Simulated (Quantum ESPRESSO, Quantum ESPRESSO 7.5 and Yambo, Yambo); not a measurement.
# How the form of the self-energy moves the gap of PtSe2 (1T monolayer)

How much does the gap of PtSe2 (1T monolayer) depend on the approximation to the self-energy?

Main program and level: Quantum ESPRESSO 7.5 and Yambo 5.3.0; PBE and many-body steps on it, plane waves.

**The experiments to reproduce.**

- Gap 1.9 ± 0.05 eV: quasiparticle gap from STS, domains aligned with graphene; scanning tunneling spectroscopy; 8.5 K; monolayer (MBE-grown monolayer on epitaxial bilayer graphene, twist angle near 0 deg) on bilayer graphene on SiC(0001) (“Angular dependence of the interlayer coupling at the interface between two dimensional materials 1T-PtSe2 and graphene”, 2023, arxiv:2311.08165).

- Gap 2 ± 0.1 eV: gap of 1 ML on HOPG, earlier report; monolayer on HOPG (quoted in “Atomic-layer controlled THz Spintronic emission from Epitaxially grown Two dimensional PtSe2/ferromagnet heterostructures”, 2023, arxiv:2305.06895).

- Gap 1.95 ± 0.05 eV: quasiparticle gap of 1 ML from STS, average over islands; scanning tunnelling spectroscopy; monolayer (MBE-grown monolayer islands on bilayer graphene) on bilayer graphene on SiC(0001) (“Atomic-layer controlled THz Spintronic emission from Epitaxially grown Two dimensional PtSe2/ferromagnet heterostructures”, 2023, arxiv:2305.06895).

**1. The starting structure**

The cell holds 3 atoms: 1 Pt and 2 Se. Its edges and angles: a = 3.749 Å, b = 3.749 Å, c = 15.000 Å, α = 90.0°, β = 90.0°, γ = 120.0°. Vacuum lies along c.

Coordinates:

```cif
data_structure
_symmetry_space_group_name_H-M 'P 1'
_symmetry_Int_Tables_number 1
_cell_length_a 3.7489
_cell_length_b 3.7489
_cell_length_c 15.0000
_cell_angle_alpha 90.000
_cell_angle_beta 90.000
_cell_angle_gamma 120.000
_cell_volume 182.57
loop_
_atom_site_label
_atom_site_type_symbol
_atom_site_fract_x
_atom_site_fract_y
_atom_site_fract_z
_atom_site_occupancy
Pt1 Pt 0.00000 0.00000 0.50000 1
Se2 Se 0.33333 0.66667 0.58713 1
Se3 Se 0.66667 0.33333 0.41287 1
```

The structure was relaxed with PBE. The runs that relaxed it are not among those shown. Spin-orbit coupling is left out unless a step names it.

**2. Empty states on the mesh, 6×6×1 mesh, 275 bands**

This step: Quantum ESPRESSO 7.5; DFT, PBE, plane waves, norm-conserving pseudopotentials.

The sums over transitions need many empty states on a uniform mesh; this step solves for them.

Contents of pw.in:

```
&control
  calculation = 'nscf'
  prefix = 'x'
  outdir = 'o'
  pseudo_dir = 'pseudo'
/
&system
  ibrav = 0
  nat = 3
  ntyp = 2
  ecutwfc = 104.0
  nbnd = 275
  force_symmorphic = .true.
/
&electrons
  conv_thr = 1e-9
  electron_maxstep = 80
  diago_full_acc = .true.
  diago_thr_init = 5e-6
/
ATOMIC_SPECIES
  Pt 195.08 Pt.upf
  Se 78.971 Se.upf
CELL_PARAMETERS angstrom
  3.7489144268 -0.0000000002 0.0000000000
  -1.8744572132 3.2466551303 0.0000000000
  0.0000000000 0.0000000000 15.0000000000
ATOMIC_POSITIONS crystal
  Pt 0.0000000000 0.0000000000 0.5000000000
  Se 0.3333333333 0.6666666667 0.5871293917
  Se 0.6666666667 0.3333333333 0.4128706083
K_POINTS automatic
  6 6 1 0 0 0
```

Run with:

```console
$ OMP_NUM_THREADS=1 mpirun -n 8 pw.x -nk 4 -in pw.in > pw.out
```

The log of the run:

```text
Program PWSCF v.7.5 starts

     This program is part of the open-source Quantum ESPRESSO suite
     for quantum simulation of materials; please cite
         "P. Giannozzi et al., J. Phys.:Condens. Matter 21 395502 (2009);
         "P. Giannozzi et al., J. Phys.:Condens. Matter 29 465901 (2017);
         "P. Giannozzi et al., J. Chem. Phys. 152 154105 (2020);
     in publications or presentations arising from this work. More details at

     Atomic positions and unit cell read from directory:
     o/x.save/

     Message from routine setup:
[...]
22.3457  23.0987  23.2591  23.4038  23.8202  23.9342  24.5238  24.5632
     [... 23 further rows ...]
    68.1900  68.5129  68.7083  68.7262  69.1267  69.1896  69.2154  69.6363
    69.7511  69.9357  70.3360

          k =-0.0000-0.5774 0.0000 ( 21972 PWs)   bands (ev):

     [... further k-points ...]

     highest occupied, lowest unoccupied level (ev):     0.5741    2.2407

     XML data file, pseudopotentials, collected wavefunctions

=------------------------------------------------------------------------------=
   JOB DONE.
=------------------------------------------------------------------------------=
```

It took 70 s on 8 MPI ranks of Arm Neoverse V2, shared host; peak memory 2.5 GiB.

Numbers from this step:

```
gap                                                           : 1.667 eV
k of the valence top                                          : 0, 0, 0
k of the conduction bottom                                    : 0, 0.1667, 0
least direct gap                                              : 1.737 eV
k points computed                                             : 7
lowest point of the top converged band, above the valence top : 67.5019 eV
```

On this mesh the gap is 1.667 eV.

The density comes from a self-consistent run that is not shown.

**3. Conversion and set-up**

This step: Yambo 5.3.0; conversion and set-up on PBE, plane waves, norm-conserving pseudopotentials.

The states are converted to the many-body program's format and the q mesh is built.

Run with:

```console
$ (cd o/x.save; p2y > p2y.log; mv SAVE ../..); yambo > setup.log
```

The log of the run:

```text
 Yambo, version 5.3.0

 [02] CORE Variables Setup
 =========================

  [02.01] Unit cells
  ==================

  Cell kind             :  HCP
  Atoms in the cell     :  Pt  Se
  number of Pt atoms    :  1
  number of Se atoms    :  2

  List of atomic masses
  Mass of Pt    :  195.0800
  Mass of Se    :  78.97100

  List of atomic coordinates    : [cc]
  Pt1       :   0.00000   0.00000  14.17295  order 1
  Se1       : -0.10226E-09   4.0902       16.643      order 2
  Se2       :   3.54221   2.04510  11.70319  order 3

[...]
BZ  Q-points                                      :   36

 K/Q-points units:
 rlu = crystal or reduced units; cc = cartesian coordinates; iku = interal k-units

 Q [1]          [rlu]:  0.000000  0.000000  0.000000
 Q [2]          [rlu]: -0.10348E-16  0.16667       0.0000
 Q [3]          [rlu]: -0.20695E-16  0.33333       0.0000
 Q [4]          [rlu]:  0.31043E-16 -0.50000       0.0000
 Q [5]          [rlu]:  0.166667  0.166667  0.000000
 Q [6]          [rlu]:  0.166667  0.333333  0.000000
 Q [7]          [rlu]:  0.333333  0.333333  0.000000

  [03.01] X indexes
  =================

   [03.01.01] Sigma indexes
   ========================

 [06] Game Over & Game summary
```

**4. G0W0, Godby-Needs plasmon pole**

G0W0 replaces the xc potential by the self-energy, built once from these orbitals. Only a window of levels is corrected, while the sums run over the empty bands that the input names.

This step: G0W0 on PBE, plane waves, norm-conserving pseudopotentials.

Contents of gw2.in:

```
HF_and_locXC
gw0
dyson
ppa
em1d
rim_cut
rim_w
RandQpts= 3000000
RandGvec= 100 RL
CUTGeo= "slab z"
RandGvecW= 9 RL
EXXRLvcs= 104 Ry
VXCRLvcs= 416 Ry
Chimod= "HARTREE"
% BndsRnXp
 1 | 145 |
%
NGsBlkXp= 8 Ry
% LongDrXp
 1 | 1 | 0 |
%
% GbndRnge
 1 | 145 |
%
DysSolver= "n"
ExtendOut
PPAPntXp= 27.21138 eV
% QPkrange
 1 | 1 | 32 | 35 |
 2 | 2 | 32 | 35 |
%
```

Run with:

```console
$ OMP_NUM_THREADS=1 mpirun -n 8 yambo -F gw2.in -J gw2 -C gw2 > gw2.log
```

The log of the run:

```text
 Yambo, version 5.3.0

 [02] CORE Variables Setup
 =========================

  [... cell, symmetries and grids as in the set-up ...]

  [02.05] Energies & Occupations
  ==============================

  [X] === General ===
  [X] Electronic Temperature                        :  0.000000  0.000000 [eV K]
  [X] Bosonic    Temperature                        :  0.000000  0.000000 [eV K]
  [X] Finite Temperature mode                       : no
  [X] El. density                                   :  0.36150E+24 [cm-3]
  [X] Fermi Level                                   :  0.574138 [eV]

  [X] === Gaps and Widths ===
  [X] Conduction Band Min                           :  1.666515 [eV]
  [X] Valence Band Max                              :  0.000000 [eV]
  [X] Filled Bands                                  :   33
  [X] Empty Bands                                   :   34  275
  [X] Direct Gap                                    :  1.736813 [eV]
  [X] Direct Gap localized at k                     :  2
  [X] Indirect Gap                                  :  1.666515 [eV]
  [X] Indirect Gap between kpts                     :  1  2
  [X] Last valence band width                       :  1.332404 [eV]
  [X] 1st conduction band width                     :  1.290394 [eV]

 [03] Transferred momenta grid and indexing
 ==========================================

 IBZ Q-points                                      :   7
 BZ  Q-points                                      :   36

 K/Q-points units:
 rlu = crystal or reduced units; cc = cartesian coordinates; iku = interal k-units

 Q [1]          [rlu]:  0.000000  0.000000  0.000000
 Q [2]          [rlu]: -0.10348E-16  0.16667       0.0000
 Q [3]          [rlu]: -0.20695E-16  0.33333       0.0000
 Q [4]          [rlu]:  0.31043E-16 -0.50000       0.0000
 Q [5]          [rlu]:  0.166667  0.166667  0.000000
 Q [6]          [rlu]:  0.166667  0.333333  0.000000
 Q [7]          [rlu]:  0.333333  0.333333  0.000000

 [04] Coloumb potential Random Integration (RIM)
 ===============================================

 Performing RIM of v_slab

  [04.01] RIM initialization
  ==========================

  * Diagonal components only detected *

  8 x (sBL volume)        :  0.044740 [a.u.]
  sBZ random points       :  3000000
  Points outside the sBZ  :  24000829
  RL volume               :  0.201331 [a.u.]
  Integrated volume       :  0.201324 [a.u.]

  [04.02] RIM integrals
  =====================

  Gamma point sphere radius             :  0.040077 [a.u.]
  Points outside the sphere             :  2398884
  [Int_sBZ(q=0) 1/q^2]*(Vol_sBZ)^(-1/3) =:  7.507882
                                 should be <:  7.795600

  Summary of Coulomb integrals for non-metallic bands |Q|[au] RIM/Bare

  Q [1] 0.100000E-4 0.963092 * Q [2] 0.170684 1.006970
  Q [5] 0.295634 1.027317 * Q [3] 0.341369 1.025175
  Q [6] 0.451588 1.018167 * Q [4] 0.512053 1.014800
  Q [7] 0.591268 1.011481
  Non-periodic chartesian directions : none
  Optical renormalization            :  28.34589 [au]
  Polarizability dimension           : length

 [05] Coloumb potential CutOffslab
 =================================

 Cut directionsZ
 Slab Cutoff:Z
 Symmetry test passed : yes

 [06] Dipoles
 ============

  [06.01] Setup: observables and procedures
  =========================================

  [WARNING] [x,Vnl] slows the Dipoles computation. To neglect it rename the ns.kb_pp file

 [07] Dynamic Dielectric Matrix (PPA)
 ====================================

 [SLK-Inversion]  Pools        :  2
 [SLK-Inversion]  BLACS grid   :  2  2

 [WR./gw2//ndb.pp]---------------------------------------------------------------
  Brillouin Zone Q/K grids (IBZ/BZ)                :    7   36    7   36
  RL vectors                                       :  25969 [WF]
  Coulomb cutoff potential                         : slab z
  Electronic Temperature                           :  0.000000 [K]
  Bosonic    Temperature                           :  0.000000 [K]
[...]
X Time ordering                                  : R
  X Hxc Kernel                                     : HARTREE
  X Drude frequency                                :  0.000000  0.000000
  X poles                                          :  100.0000 [o/o]
  RL vectors in the sum                            :  25969
  [r,Vnl] included                                 : yes
  Field direction                                  :  0.707107E-5  0.707107E-5   0.00000
  BZ energy Double Grid                            : no
  BZ energy DbGd points                            : 0
  BZ Q point size factor                           : -1.000000
  X Optical Averaged directions                    : none

 [08] Local Exchange-Correlation + Non-Local Fock
 ================================================

 [VXC] Plane waves :  176153
 [EXS] Plane waves :  22101

 QP @ state[ 1 ] K range:  1  2
 QP @ state[ 1 ] b range:   32   35

 [xc] Functional : Perdew, Burke & Ernzerhof(X)+Perdew, Burke & Ernzerhof(C)
 [xc] LIBXC used to calculate xc functional
  PP Number of Atomic Species                      :  2
  NLCC RL compoments                               :  176153
  PP Number of Atomic Species                      :  2
  NLCC RL compoments                               :  176153

 [xc] E_xc :  -62.08777 [Ha]
      E_xc :  -124.1755 [Ry]

  Local XC kind (lXC) : Perdew, Burke & Ernzerhof(X)+Perdew, Burke & Ernzerhof(C)
  Non-Local XC kind (nlXC) : Hartree-Fock

  Corrections @ K [1] :  [eV]
 <32|nlXC|32> = -16.52086 -0.11210E-16 <32|lXC|32> = -14.97090  0.37763E-15
 <33|nlXC|33> = -16.52079 -0.37664E-17 <33|lXC|33> = -14.97090  0.18882E-15
 <34|nlXC|34> = -14.17857  0.16987E-17 <34|lXC|34> = -17.79117 -0.50046E-32
 <35|nlXC|35> = -14.17863  0.38984E-17 <35|lXC|35> = -17.79117 -0.28392E-32

  Corrections @ K [2] :  [eV]
 <32|nlXC|32> = -16.65940 -0.31856E-17 <32|lXC|32> = -14.65712 -0.23602E-15
 <33|nlXC|33> = -17.76315 -0.56290E-17 <33|lXC|33> = -15.82256 -0.18882E-15
 <34|nlXC|34> = -13.42485  0.12220E-17 <34|lXC|34> = -16.42011 -0.91193E-27
 <35|nlXC|35> = -13.69750  0.38016E-17 <35|lXC|35> = -17.31838  0.23602E-15

 [09] Dyson equation: Newton solver
 ==================================

  [09.01] RIM-W interpolation
  ===========================

  [WARNING] RIM-W works only for 2D semiconductors with slab cutoff
  Found compatible q grid: 2D
  q_min[ 1 ]:  0.16667      0.12132E-11   0.0000     [rlu]
   0.166667  0.083333  0.000000 [iku]
  q_min[ 2 ]:  0.31766E-11  0.16667       0.0000     [rlu]
   0.13444E-10  0.16667       0.0000     [iku]
  G-vectors :   9
  G-vectors loaded:   63
  Number of interpolated frequencies:  2

  Evaluating coefficients q = 0
  Evaluating coefficients q = 0

  [09.02] RIM-W integrals
  =======================

  8 x (sBL volume)        :  0.044740 [a.u.]
  sBZ random points       :  3000000
  Points outside the sBZ  :  24000829
  RL volume               :  0.201331 [a.u.]
  Integrated volume       :  0.201324 [a.u.]

  [09.03] RIM integrals
  =====================

  Comparison between head Wc = W - v averages: < Wc > [au] RIM-W/RIM

   < -Wc [Q = 1] > 0.380809E-1 0.573143E-4 * < -Wc [Q = 2] > 0.005781 0.005605
   < -Wc [Q = 3] > 0.001060 0.001039 * < -Wc [Q = 4] > 0.356380E-3 0.352663E-3
   < -Wc [Q = 5] > 0.001551 0.001516 * < -Wc [Q = 6] > 0.502190E-3 0.496125E-3
   < -Wc [Q = 7] > 0.231184E-3 0.228506E-3

  Comparison between head Wc = W - v averages: < Wc > [au] RIM-W/RIM

   < -Wc [G = 1,G`=0] > 0.380809E-1 0.573143E-4 * < -Wc [G = 2,G`=0] >-0.002076 0.000000
   < -Wc [G = 3,G`=0] >-0.002076 0.000000 * < -Wc [G = 4,G`=0] > 0.731745E-5  0.00000
   < -Wc [G = 5,G`=0] > 0.727806E-5  0.00000 * < -Wc [G = 6,G`=0] > 0.135953E-3  0.00000
   < -Wc [G = 7,G`=0] > 0.135984E-3  0.00000 * < -Wc [G = 8,G`=0] >-0.248697E-4  0.00000
   < -Wc [G = 9,G`=0] >-0.248686E-4  0.00000

 [10] G0W0 (W PPA)
 =================

 [  GW  ] Bands range     :    1  145
 [GW/PPA] G damping       :  0.100000 [eV]

 QP @ state[ 1 ] K range:  1  2
 QP @ state[ 1 ] b range:   32   35

  Sc/G bands                                       :    1  145
  Sc/G damping                                     :  0.100000 ev
  Sc bands terminator                              : no
  Sx RL components                                 :  22101

  QP @ state[ 1 ] K range                          :  1  2
  QP @ state[ 1 ] b range                          :   32   35
  GF energies kind                                 : Perdew, Burke & Ernzerhof(X)+Perdew, Burke & Ernzerhof(C)
  GF WF`s kind                                     : Perdew, Burke & Ernzerhof(X)+Perdew, Burke & Ernzerhof(C)
  Xs energies kind                                 : Perdew, Burke & Ernzerhof(X)+Perdew, Burke & Ernzerhof(C)
  Xs WF`s kind                                     : Perdew, Burke & Ernzerhof(X)+Perdew, Burke & Ernzerhof(C)

 [14] Game Over & Game summary
```

This step gave:

```yaml
g0w0_gap_on_the_points_computed: 2.774 eV
starting_gap_on_the_mesh: 1.667 eV
k_of_the_valence_top: 0, 0, 0
k_of_the_conduction_bottom: 0, 0.1667, 0
least_direct_g0w0_gap_on_the_computed_points: 2.790 eV
z_at_the_valence_top: 0.7442
z_at_the_conduction_bottom: 0.7471
```

The gap on the mesh goes from 1.67 eV to 2.77 eV, a correction of +1.11 eV.

[end of part 1 of 2]

[Paths, hosts, dates, memory and timing lines, banners, echoed tables and standing remarks are left out of the program output.]

[Logs are printed without paths, hosts, clocks, repeated set-up lines and the standing remarks that a program may print on its own settings, such as how far it seeks lower states.]

[Runs of the session that timed out or met a known fault of the program may be left out.]

[Hosts, paths, dates, database ids (printed as entryN), source tags and the programs' standing remarks are cut or masked in the printed files.]
